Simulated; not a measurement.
## CrPbO4 (Crocoite): a band-gap study from LDA to G0W0 at the band limit

Aim: a best estimate of the quasiparticle gap of CrPbO4 (Crocoite), with each correction and its cost laid out.

Main program and level: unnamed code; density functionals, hybrids, G0W0, plane waves, PAW.

**What was measured.**

- Gap 2.3 eV: direct optical gap from absorption edge; optical absorption; bulk crystal (20 micrometre platelet cleaved from natural crystal, 0.06 % Fe) (“Tuning the band gap of PbCrO4 through high-pressure: Evidence of wide-to-narrow semiconductor transitions”, 2014, arxiv:1402.2139).

In doubt: the elements are of a kind flagged for part-filled d or f shells, though by formal charges that shell is empty here, so the flag may not apply.

### Step 1. The starting structure

Symmetry: P2_1/c, No. 14, monoclinic system. The conventional cell has a = 6.790 Å, b = 7.430 Å, c = 8.718 Å, α = 90.00°, β = 127.10°, γ = 90.00°. Nearest to Cr lie 4 O at 1.63 to 1.66 Å. Nearest to Pb lie 6 O at 2.46 to 2.73 Å. Nearest to O lie 1 Cr at 1.66 Å and 2 Pb at 2.46 to 2.54 Å. O has 1 Cr at 1.64 Å and 1 Pb at 2.47 Å nearest. O has 1 Cr at 1.64 Å and 1 Pb at 2.53 Å nearest. Nearest to O lie 1 Cr at 1.63 Å and 2 Pb at 2.56 to 2.73 Å. Farther neighbours and most contacts between anions are not listed.

Geometry: measured cell, ions relaxed with LDA. The runs that relaxed it are not among those shown. Spin-orbit coupling is left out unless a step names it. The default PAW set here is soft_2. Its files were made with PBE.

### Step 2. LDA bands

The cheap functional maps the bands first; the places of the edges decide which points the dearer methods must see.

This step: DFT, LDA, plane waves, PAW.

Contents of input.yaml:

```yaml
crystal:
  lattice:
    - [6.79, 0.0, 0.0]
    - [0.0, 7.43, 0.0]
    - [-5.2586571924, 0.0, 6.9533725059]
  atoms:
    - { symbol: Cr, position: [0.6827455781, 0.1648256637, 0.7987421291] }
    - { symbol: Cr, position: [0.3172544219, 0.6648256637, 0.7012578709] }
    - { symbol: Cr, position: [0.3172544219, 0.8351743363, 0.2012578709] }
    - { symbol: Cr, position: [0.6827455781, 0.3351743363, 0.2987421291] }
    - { symbol: Pb, position: [0.1871410961, 0.1341125341, 0.7842370291] }
    - { symbol: Pb, position: [0.8128589039, 0.6341125341, 0.7157629709] }
    - { symbol: Pb, position: [0.8128589039, 0.8658874659, 0.2157629709] }
    - { symbol: Pb, position: [0.1871410961, 0.3658874659, 0.2842370291] }
    - { symbol: O, position: [0.6494316439, 0.0945511798, 0.9623487129] }
    - { symbol: O, position: [0.3505683561, 0.5945511798, 0.5376512871] }
    - { symbol: O, position: [0.3505683561, 0.9054488202, 0.0376512871] }
    - { symbol: O, position: [0.6494316439, 0.4054488202, 0.4623487129] }
    - { symbol: O, position: [0.8549356126, 0.3467126587, 0.8754310506] }
    - { symbol: O, position: [0.1450643874, 0.8467126587, 0.6245689494] }
    - { symbol: O, position: [0.1450643874, 0.6532873413, 0.1245689494] }
    - { symbol: O, position: [0.8549356126, 0.1532873413, 0.3754310506] }
    - { symbol: O, position: [0.1828208078, 0.5129152685, 0.7454805302] }
    - { symbol: O, position: [0.8171791922, 1.0129152685, 0.7545194698] }
    - { symbol: O, position: [0.8171791922, 0.4870847315, 0.2545194698] }
    - { symbol: O, position: [0.1828208078, -0.0129152685, 0.2454805302] }
    - { symbol: O, position: [0.4038137271, 0.2105375638, 0.6106746281] }
    - { symbol: O, position: [0.5961862729, 0.7105375638, 0.8893253719] }
    - { symbol: O, position: [0.5961862729, 0.7894624362, 0.3893253719] }
    - { symbol: O, position: [0.4038137271, 0.2894624362, 0.1106746281] }
kpoints:
  mp_grid: { grid: [4, 4, 4] }
  band_path:
    path:
      - [0.0, 0.0, 0.0]
      - [0.0, 0.5, 0.0]
      - [0.0, 0.5, 0.5]
      - [0.0, 0.0, 0.5]
      - [0.0, 0.0, 0.0]
      - [-0.5, 0.0, 0.5]
      - [-0.5, 0.5, 0.5]
      - [0.0, 0.5, 0.0]
      - [-0.5, 0.5, 0.0]
      - [-0.5, 0.0, 0.0]
      - [0.0, 0.0, 0.0]
    npoints: 10
hamiltonian:
  xc: lda
scf:
  occupations: { method: fermi_dirac, width: 0.02 }
  n_extra_bands: 12
output:
  eigenvalues: true
```

The run is started by

```bash
$ dft run input.yaml --threads 16 --pin off --max-ram 82944MiB --backend cuda --events-out ev --progress --plain --runs-dir out --devices 1 --max-vram 78GiB
```

Numbers of over 12 decimals in the logs are rounded to 6 here.

The log of the run:

```text
scf.n_extra_bands = 12 over 104 filled bands (N_el = 208.0): the run solves 116 bands
GPUs: using 1 of 1 available (devices: 1).
Engine: dft, aarch64-unknown-linux-gnu
Pseudopotentials: kind: paw
Pseudopotential: Cr, paw, valence charge 14, recommended cutoff 420 eV (normal), Cr.paw
Pseudopotential: Pb, paw, valence charge 14, recommended cutoff 420 eV (normal), Pb.paw
Pseudopotential: O, paw, valence charge 6, recommended cutoff 420 eV (normal), O.paw
Functional definition: SPW92
  exchange = slater_x
  correlation = pw_c
device memory: the entry about to start is reckoned to put 10.5 GiB on a device that reports 165.2 GiB free (of which the cap on the GPU budget leaves the run 78.0 GiB)
GPU FFT provider: cuFFT
GPU libraries: cuBLAS 13.8.1, cuFFT 12.4.0, cuSOLVER 12.3.2
GPU matrix products: emulated (plane waves: as basis.precision tells), large ones in fixed point in workspaces of 1.00 GiB
Crystal: 24 atoms, lattice volume = 350.796 Å³
Basis set: ecut = 420 eV, 6843 PW (Γ)
Bands: 116, of which v1, the nominal top of the filled ones, is band 104 counted from 1 (103 counted from 0)
Symmetry: 4 space group operations
Space group: P21/c (ITA 14), of the structure as read, at distance tolerance 7.1e-5 Å
k-points: 30 of 64
Non-local potential: Cr, projectors of the file, l = 0: 3, l = 1: 2, l = 2: 3, l = 3: 1
Non-local potential: Pb, projectors of the file, l = 0: 2, l = 1: 2, l = 2: 2, l = 3: 2
Non-local potential: O, projectors of the file, l = 0: 2, l = 1: 2, l = 2: 1
PAW form: soft (Blöchl's): semilocal exchange-correlation on the pseudo side does not see the compensation charge
PAW frozen core: Cr, regenerated for the run's functional, and the local potential with it (the file was generated under x = pbe(κ = 0.804, μ = 0.219515), c = pbe(β = 0.066725))
PAW frozen core: Pb, regenerated for the run's functional, and the local potential with it (the file was generated under x = pbe(κ = 0.804, μ = 0.219515), c = pbe(β = 0.066725))
PAW frozen core: O, regenerated for the run's functional, and the local potential with it (the file was generated under x = pbe(κ = 0.804, μ = 0.219515), c = pbe(β = 0.066725))
PAW one-centre angular grid: Cr, 590 points (default); XC on 64 Gauss nodes
PAW one-centre angular grid: Pb, 590 points (default); XC on 64 Gauss nodes
PAW one-centre angular grid: O, 110 points (default); XC on 64 Gauss nodes
Initial density: superposition of atomic densities (neutral atoms: chi_scale 0, normalization atom), corrected by the library's trained network
Initial wavefunctions: pseudopotential atomic-orbital guess
GPU buffer pool allocated for 144000 grid points (all kernels)
GPU transforms: local potential and band sums: pruned to the plane-wave sphere, on 45×50×60
Functional: x = slater, c = lda
SCF iter   1: F=—  HF=-68584.933210 eV  |F-HF|=—  |Δ(HF+E_count)|=         —  Δρ=1.99e-2  dr2=1.38e0  ethr=1.77e-3  ⟨swp⟩=6.1  Hψ=14519  notcnv=0
preconditioner: auto → Resta (q_TF=auto, 2.501 Å⁻¹)  ε∞=6.8  [insulator: Δε(μ)=1.606 eV  Ē_g=10.943 eV  σ=0.020 eV  W_gap=1.00  n_scr=90 (ndim 8)  ℏωp=26.3 eV  f_vac=0.081  D(μ)=0.00/eV (n_scr^D=0)  ε∞_Penn≈6.8]
SCF iter   2: F=—  HF=-68584.978212 eV  |F-HF|=—  |Δ(HF+E_count)|=   4.50e-2  Δρ=2.66e-2  dr2=2.57e0  ethr=6.63e-4  ⟨swp⟩=2.1  Hψ=5815  notcnv=0  defer=120
SCF iter   3: F=—  HF=-68584.713684 eV  |F-HF|=—  |Δ(HF+E_count)|=   2.65e-1  Δρ=4.97e-3  dr2=7.12e-2  ethr=6.63e-4  ⟨swp⟩=2.0  Hψ=5079  notcnv=0  defer=120
SCF iter   4: F=—  HF=-68584.698479 eV  |F-HF|=—  |Δ(HF+E_count)|=   1.52e-2  Δρ=1.40e-3  dr2=4.83e-3  ethr=3.42e-5  ⟨swp⟩=2.0  Hψ=5049  notcnv=0  defer=120
SCF iter   5: F=—  HF=-68584.699196 eV  |F-HF|=—  |Δ(HF+E_count)|=   7.17e-4  Δρ=9.82e-4  dr2=3.39e-3  ethr=2.32e-6  ⟨swp⟩=2.0  Hψ=5867  notcnv=0  defer=120
SCF iter   6: F=—  HF=-68584.699872 eV  |F-HF|=—  |Δ(HF+E_count)|=   6.76e-4  Δρ=2.29e-4  dr2=1.75e-4  ethr=1.63e-6  ⟨swp⟩=2.0  Hψ=4774  notcnv=0  defer=120
SCF iter   7: F=—  HF=-68584.695044 eV  |F-HF|=—  |Δ(HF+E_count)|=   4.83e-3  Δρ=1.19e-4  dr2=6.29e-5  ethr=8.41e-8  ⟨swp⟩=2.0  Hψ=4917  notcnv=0  defer=120
SCF iter   8: F=—  HF=-68584.696320 eV  |F-HF|=—  |Δ(HF+E_count)|=   1.28e-3  Δρ=9.07e-5  dr2=3.02e-5  ethr=3.02e-8  ⟨swp⟩=2.0  Hψ=4967  notcnv=0  defer=120
SCF iter   9: F=—  HF=-68584.696316 eV  |F-HF|=—  |Δ(HF+E_count)|=   3.31e-6  Δρ=2.93e-5  dr2=3.79e-6  ethr=1.45e-8  ⟨swp⟩=2.0  Hψ=4925  notcnv=0  defer=120
SCF iter  10: F=—  HF=-68584.696317 eV  |F-HF|=—  |Δ(HF+E_count)|=   1.57e-7  Δρ=1.15e-5  dr2=6.58e-7  ethr=1.82e-9  ⟨swp⟩=2.0  Hψ=4825  notcnv=0  defer=120
SCF iter  11: F=—  HF=-68584.696317 eV  |F-HF|=—  |Δ(HF+E_count)|=   1.61e-7  Δρ=1.67e-5  dr2=9.97e-7  ethr=3.16e-10  ⟨swp⟩=2.1  Hψ=5723  notcnv=0  defer=120
SCF iter  12: F=-68584.696317 eV  HF=-68584.696317 eV  |F-HF|=5.46e-9  |Δ(HF+E_count)|=   1.38e-7  Δρ=2.34e-6  dr2=2.66e-8  ethr=4.81e-11  ⟨swp⟩=6.0  Hψ=11180  notcnv=0
SCF 1 converged in 12 iterations: F = -68584.696317 eV  dr2 = 2.66e-8
[...]
concurrent solve slots: 15 of 16 are kept, ahead of what memory takes: no pass of the eigensolver takes more rounds on 15
device memory: the entry about to start is reckoned to put 14.5 GiB on a device that reports 165.0 GiB free (of which the cap on the GPU budget leaves the run 78.0 GiB)
NSCF: frozen V_eff on 101 k-points
SCF converged after 12 iterations
Free energy (F): -68584.696317 eV
Harris-Foulkes:  -68584.696317 eV  (|F-HF|=5.46e-9)
Internal energy: -68584.696317 eV  (E = F + TS)
E sigma→0 (E₀):  -68584.696317 eV
Fermi energy:    6.447473 eV
--- Per-component energies (eV) ---
  E_band       = -1888.016336
  E_kinetic    = 5269.496786
  E_local      = -19552.720678  (includes V_loc(G=0)·N_el)
  E_nonlocal   = 2540.096775
  E_hartree    = 7712.282294
  E_xc         = -2577.521486
  E_vxc        = -2718.505301  (∫ρ·V_xc dr)
  E_paw        = -47299.552121  (= ΣΔE_a)
  E_vpaw       = -2850.994007  (= ΣTr[D̂ρ^β])
  E_aug_tail   = 0.041008  (compensation charges beyond the density's cutoff)
  E_ewald      = -14679.519283
  E_core_change = 2.700388  (= ΣΔE_core)
  E_smearing   = -0.000000  (= −TS)
  E_closure    = -0.000000  (closes the sum)
  Σ components = -68584.696317   (vs F -68584.696317, Δ=0.00e0)
--- Band table (eV; the first three rows and the last of 30) ---
  k-point 0: bands = [... 100 lower, 4.8974, 5.0756, 5.0991, 5.1201, 7.8350, 7.8655, 8.0853, 8.2226, ... 8 higher]
  k-point 1: bands = [... 100 lower, 4.7577, 4.8909, 5.0525, 5.0617, 7.9001, 7.9128, 8.1053, 8.1661, ... 8 higher]
  k-point 2: bands = [... 100 lower, 4.8076, 4.8076, 4.9606, 4.9606, 7.9427, 7.9427, 8.1630, 8.1630, ... 8 higher]
  k-point 29: bands = [... 100 lower, 4.8538, 4.8538, 5.4056, 5.4056, 7.7205, 7.7205, 7.7701, 7.7701, ... 8 higher]
```

It took 6.3 s on 1 × NVIDIA GB200 (shared by 2 runs) with 16 threads of Arm Neoverse V2, shared host; peak memory 1.2 GiB.

In the SCF lines HF is the Harris–Foulkes energy and dr2 the Hartree energy of the density residual, in eV; the loop may stop once dr2 is under the threshold and the program's other checks hold. Hψ counts applications of the Hamiltonian.

Numbers from this step:

- filled bands: 104
- gap: 1.750 eV
- valence top at: k = (-0.500, 0.000, 0.250)
- conduction bottom at: Y_2
- least direct gap: 1.834 eV

The gap is indirect, with the least direct gap 0.08 eV higher.

The electronic bands at the labelled points (eV, zero at the top of the highest nominally filled band):

```csv
point,band 101,band 102,band 103,band 104,band 105,band 106,band 107,band 108
Γ,-0.67,-0.49,-0.47,-0.44,2.27,2.30,2.52,2.66
halfway,-0.71,-0.56,-0.47,-0.40,2.30,2.35,2.51,2.55
Z,-0.66,-0.66,-0.45,-0.45,2.39,2.39,2.46,2.46
halfway,-0.70,-0.70,-0.55,-0.55,2.42,2.42,2.46,2.46
D,-0.66,-0.66,-0.62,-0.62,2.42,2.42,2.52,2.52
halfway,-0.76,-0.76,-0.57,-0.57,2.40,2.40,2.58,2.58
B,-0.76,-0.76,-0.60,-0.60,2.38,2.38,2.60,2.60
halfway,-0.81,-0.67,-0.51,-0.50,2.34,2.35,2.54,2.60
Γ,-0.67,-0.49,-0.47,-0.44,2.27,2.30,2.52,2.66
halfway,-0.65,-0.54,-0.35,-0.17,2.14,2.31,2.41,2.49
A,-0.59,-0.59,-0.05,-0.05,2.02,2.02,2.34,2.34
halfway,-0.63,-0.63,-0.10,-0.10,2.06,2.06,2.30,2.30
E,-0.71,-0.71,-0.16,-0.16,2.16,2.16,2.21,2.21
halfway,-0.70,-0.70,-0.31,-0.31,2.30,2.30,2.40,2.40
Z,-0.66,-0.66,-0.45,-0.45,2.39,2.39,2.46,2.46
halfway,-0.61,-0.61,-0.40,-0.40,2.28,2.28,2.46,2.46
C2,-0.53,-0.53,-0.29,-0.29,2.02,2.02,2.34,2.34
halfway,-0.60,-0.60,-0.28,-0.17,1.84,2.16,2.29,2.33
Y2,-0.75,-0.63,-0.25,-0.10,1.75,2.22,2.27,2.27
halfway,-0.74,-0.55,-0.38,-0.31,2.11,2.32,2.36,2.46
Γ,-0.67,-0.49,-0.47,-0.44,2.27,2.30,2.52,2.66
```

### Step 3. LDA+SOC

The many-body steps leave out spin-orbit coupling, so its effect is taken from a two-component run, with twice the bands.

This step: DFT, LDA with spin-orbit coupling, plane waves, PAW.

Edit input.yaml of step 2 so:

```diff
@@ -38,10 +38,8 @@
       - [0.0, 0.0, 0.5]
-      - [0.0, 0.0, 0.0]
       - [-0.5, 0.0, 0.5]
       - [-0.5, 0.5, 0.5]
-      - [0.0, 0.5, 0.0]
       - [-0.5, 0.5, 0.0]
       - [-0.5, 0.0, 0.0]
-      - [0.0, 0.0, 0.0]
-    npoints: 10
+      - [-0.5, 0.0, 0.25]
+    npoints: 1
 hamiltonian:
@@ -49,4 +47,7 @@
 scf:
-  occupations: { method: fermi_dirac, width: 0.02 }
-  n_extra_bands: 12
+  occupations: { method: fixed }
+  n_extra_bands: 24
+magnetization:
+  noncollinear: true
+  spin_orbit: true
 output:
```

The log of the run:

```text
[...]
GPUs: using 1 of 1 available (devices: 1).
[...]
non-collinear run that drives no moment, with spin-orbit: no starting moment large enough to seed its density (crystal.atoms[].spin), no starting occupations that ask for one, no magnetisation constraint and no magnetic field, so the semilocal B_xc is pinned to zero
[...]
Crystal: 24 atoms, lattice volume = 350.796 Å³
Basis set: ecut = 420 eV, 6843 PW (Γ)
[...]
SCF iter   4: F=—  HF=-68731.316327 eV  |F-HF|=—  |Δ(HF+E_count)|=   6.08e-1  Δρ=1.07e-2  dr2=2.58e-1  dr2_m=0.00e0 (ungated)  ethr=1.47e-3  |M|=0.00e0 ∫|m|=0.00e0 μB  |m|>n=0.0e0 m-floor=0.0e0 τ_xc=0.0e0  β_m=0.50  ⟨swp⟩=3.0  Hψ=6888  notcnv=0  defer=422
[...]
SCF 1 converged in 14 iterations: F = -68731.283902 eV  dr2 = 5.05e-8
[...]
SCF converged after 14 iterations
[...]
```

Elapsed: 4.7 s, on 1 × NVIDIA GB200 (shared by 2 runs) with 16 threads; peak memory 2 GiB.

Numbers from this step:

| Item | Value |
| --- | --- |
| gap | 1.677 eV |
| valence top at | k = (-0.500, 0.000, 0.250) |
| conduction bottom at | Y_2 |
| least direct gap | 1.760 eV |

The gap stands −0.07 eV against LDA.

### Step 4. HSE06

The screened hybrid is the usual rung above semilocal functionals: a quarter of exact exchange, cut off beyond a few ångström.

This step: DFT, HSE06, plane waves, PAW.

Edit input.yaml of step 3 so:

```diff
@@ -31,3 +31,3 @@
 kpoints:
-  mp_grid: { grid: [4, 4, 4] }
+  mp_grid: { grid: [4, 2, 2] }
   band_path:
@@ -45,9 +45,6 @@
 hamiltonian:
-  xc: lda
+  xc: hse06
 scf:
   occupations: { method: fixed }
-  n_extra_bands: 24
-magnetization:
-  noncollinear: true
-  spin_orbit: true
+  n_extra_bands: 12
 output:
```

The log of the run:

```text
[...]
GPUs: using 1 of 1 available (devices: 1).
[...]
davidson cushion auto → on  (no smearing: the cushion is to keep the highest requested band from converging to the state above it; pin scf.eigensolver.cushion to override)
[...]
Crystal: 24 atoms, lattice volume = 350.796 Å³
Basis set: ecut = 420 eV, 6843 PW (Γ)
Bands: 116, of which v1, the nominal top of the filled ones, is band 104 counted from 1 (103 counted from 0)
Symmetry: 4 space group operations
[...]
k-points: 12 of 16
[...]
SCF 1 stopped early in 5 iterations: F = -70216.464189 eV  dr2 = 1.78e-4
[...]
hybrid outer 1: dexx = +1.418e-1 eV, tail = 7.08e-4 eV
[...]
SCF 3 converged in 6 iterations: F = -70215.923327 eV  dr2 = 7.25e-8
hybrid outer 2: dexx = +2.760e-5 eV, tail = 4.89e-7 eV, Δε = 3.68e-3 eV (about 1.21e-4 eV left of the loop's levels)
[...]
E_closure    = -0.000000  (closes the sum)
  Σ components = -70215.923327   (vs F -70215.923327, Δ=1.46e-11)
--- Band table (eV; the first three rows and the last of 12) ---
[...]
```

It took 28 s on 1 × NVIDIA GB200 (shared by 2 runs) with 16 threads; peak memory 2.8 GiB.

Numbers from this step:

| Quantity | Value |
| --- | --- |
| gap | 2.758 eV |
| valence top at | k = (-0.500, 0.000, 0.250) |
| conduction bottom at | Y_2 |
| least direct gap | 2.845 eV |

The gap stands +1.01 eV against LDA.

### Step 5. HSE06+SOC

This step: DFT, HSE06 with spin-orbit coupling, plane waves, PAW.

Edit input.yaml of step 4 so:

```diff
@@ -48,3 +48,6 @@
   occupations: { method: fixed }
-  n_extra_bands: 12
+  n_extra_bands: 24
+magnetization:
+  noncollinear: true
+  spin_orbit: true
 output:
```

The log of the run:

```text
[...]
GPUs: using 1 of 1 available (devices: 1).
[...]
Crystal: 24 atoms, lattice volume = 350.796 Å³
Basis set: ecut = 420 eV, 6843 PW (Γ)
Bands: 232, of which v1, the nominal top of the filled ones, is band 208 counted from 1 (207 counted from 0)
Symmetry: 4 space group operations + 4 with time reversal
[...]
k-points: 12 of 16
Projection manifold: j_resolved (fully-relativistic pseudo-atomic orbitals)
[...]
SCF iter  10: F=-70370.349747 eV  HF=-70370.349824 eV  |F-HF|=7.71e-5  |Δ(HF+E_count)|=   9.35e-6  Δρ=1.55e-4  dr2=9.14e-5  dr2_m=0.00e0 (ungated)  ethr=2.25e-7  |M|=0.00e0 ∫|m|=0.00e0 μB  |m|>n=0.0e0 m-floor=0.0e0 τ_xc=0.0e0  ⟨swp⟩=3.8  Hψ=7294  notcnv=0
[...]
hybrid outer 1: dexx = +1.434e-1 eV, tail = 7.14e-4 eV
[...]
SCF 3 converged in 8 iterations: F = -70256.776257 eV  dr2 = 9.84e-8
[...]
```

Elapsed: 1.8 min, on 1 × NVIDIA GB200 (shared by 2 runs) with 16 threads; peak memory 6.8 GiB.

This step gave:

| Quantity | Value |
| --- | --- |
| gap | 2.676 eV |
| valence top at | k = (-0.500, 0.000, 0.250) |
| conduction bottom at | Y_2 |
| least direct gap | 2.760 eV |

The gap stands −0.08 eV against HSE06.

### Step 6. G0W0, 4×2×2 mesh, 680 empty bands, screening to 90 eV, hard PAW files

Now the one-shot GW correction: screening in the RPA, then the self-energy of the levels asked for. This step takes hard PAW files.

This step: G0W0 on LDA, plane waves, PAW.

Edit input.yaml of step 5 so:

```diff
@@ -32,23 +32,12 @@
   mp_grid: { grid: [4, 2, 2] }
-  band_path:
-    path:
-      - [0.0, 0.0, 0.0]
-      - [0.0, 0.5, 0.0]
-      - [0.0, 0.5, 0.5]
-      - [0.0, 0.0, 0.5]
-      - [-0.5, 0.0, 0.5]
-      - [-0.5, 0.5, 0.5]
-      - [-0.5, 0.5, 0.0]
-      - [-0.5, 0.0, 0.0]
-      - [-0.5, 0.0, 0.25]
-    npoints: 1
 hamiltonian:
-  xc: hse06
+  xc: lda
+  pseudopotentials: { kind: paw, source: dft }
 scf:
   occupations: { method: fixed }
-  n_extra_bands: 24
-magnetization:
-  noncollinear: true
-  spin_orbit: true
-output:
-  eigenvalues: true
+gw:
+  n_empty_bands: 680
+  ecut_chi: 90.0
+  qp_bands: [v4, c4]
+  qp_kpoints: band_edges
+  screening: { model: contour_deformation }
```

The log of the run:

```text
GPUs: using 1 of 1 available (devices: 1).
[...]
Crystal: 24 atoms, lattice volume = 350.796 Å³
Basis set: ecut = 930 eV, 22609 PW (Γ)
Bands: 144, of which v1, the nominal top of the filled ones, is band 120 counted from 1 (119 counted from 0)
Symmetry: 4 space group operations
[...]
k-points: 12 of 16
[...]
11   119      6.1519   -23.7283     2.9584   -20.7678  0.7349     6.1498     6.1498  root
    11   120      6.1519   -23.7283     2.9584   -20.7678  0.7349     6.1498     6.1498  root
    11   121      8.4722   -18.4472    -5.1132   -25.2464  0.7121    10.2603    10.1580  root ?
    11   122      8.4722   -18.4472    -5.1132   -25.2464  0.7121    10.2603    10.1580  root ?
    11   123      8.5212   -18.3751    -5.0595   -25.1117  0.7119    10.3000    10.1983  root ?
    11   124      8.5212   -18.3751    -5.0595   -25.1117  0.7119    10.3000    10.1983  root ?
[key lines of the parts left out:]
SCF converged after 14 iterations
```

Run time: 66 s. Hardware: 1 × NVIDIA GB200 (shared by 2 runs) with 16 threads; peak memory 8.2 GiB.

This step gave:

```
bands summed                                 : 800
RPA ε∞ on this mesh (eigenvalues)            : 4.610, 4.955, 6.031
plane waves in the screening matrix          : 685
G0W0 gap on the mesh                         : 3.460 eV
k of the valence top                         : -0.5, 0, -0.5
k of the conduction bottom                   : -0.5, 0, 0
starting gap on the mesh                     : 1.806 eV
least direct G0W0 gap on the computed points : 3.529 eV
```

The gap on the mesh goes from 1.81 eV to 3.46 eV, a correction of +1.65 eV. Between the two edge states, bare exchange in place of the xc potential would open the gap by 9.49 eV, and correlation takes back 7.84 eV. The start differs from the 1.75 eV found before because this mesh misses an edge (the files differ too).

[end of part 1 of 2]

[Paths, hosts, dates, memory and timing lines, banners, echoed tables and standing remarks are left out of the program output.]

[Logs are printed without paths, hosts, clocks, repeated set-up lines and the standing remarks that a program may print on its own settings, such as how far it seeks lower states.]

[Runs of the session that timed out or met a known fault of the program may be left out.]

[Cells called generated may have been cut or substituted from an entry of the Crystallography Open Database or the Materials Project.]

[Hosts, paths, dates, database ids (printed as entryN), source tags and the programs' standing remarks are cut or masked in the printed files.]
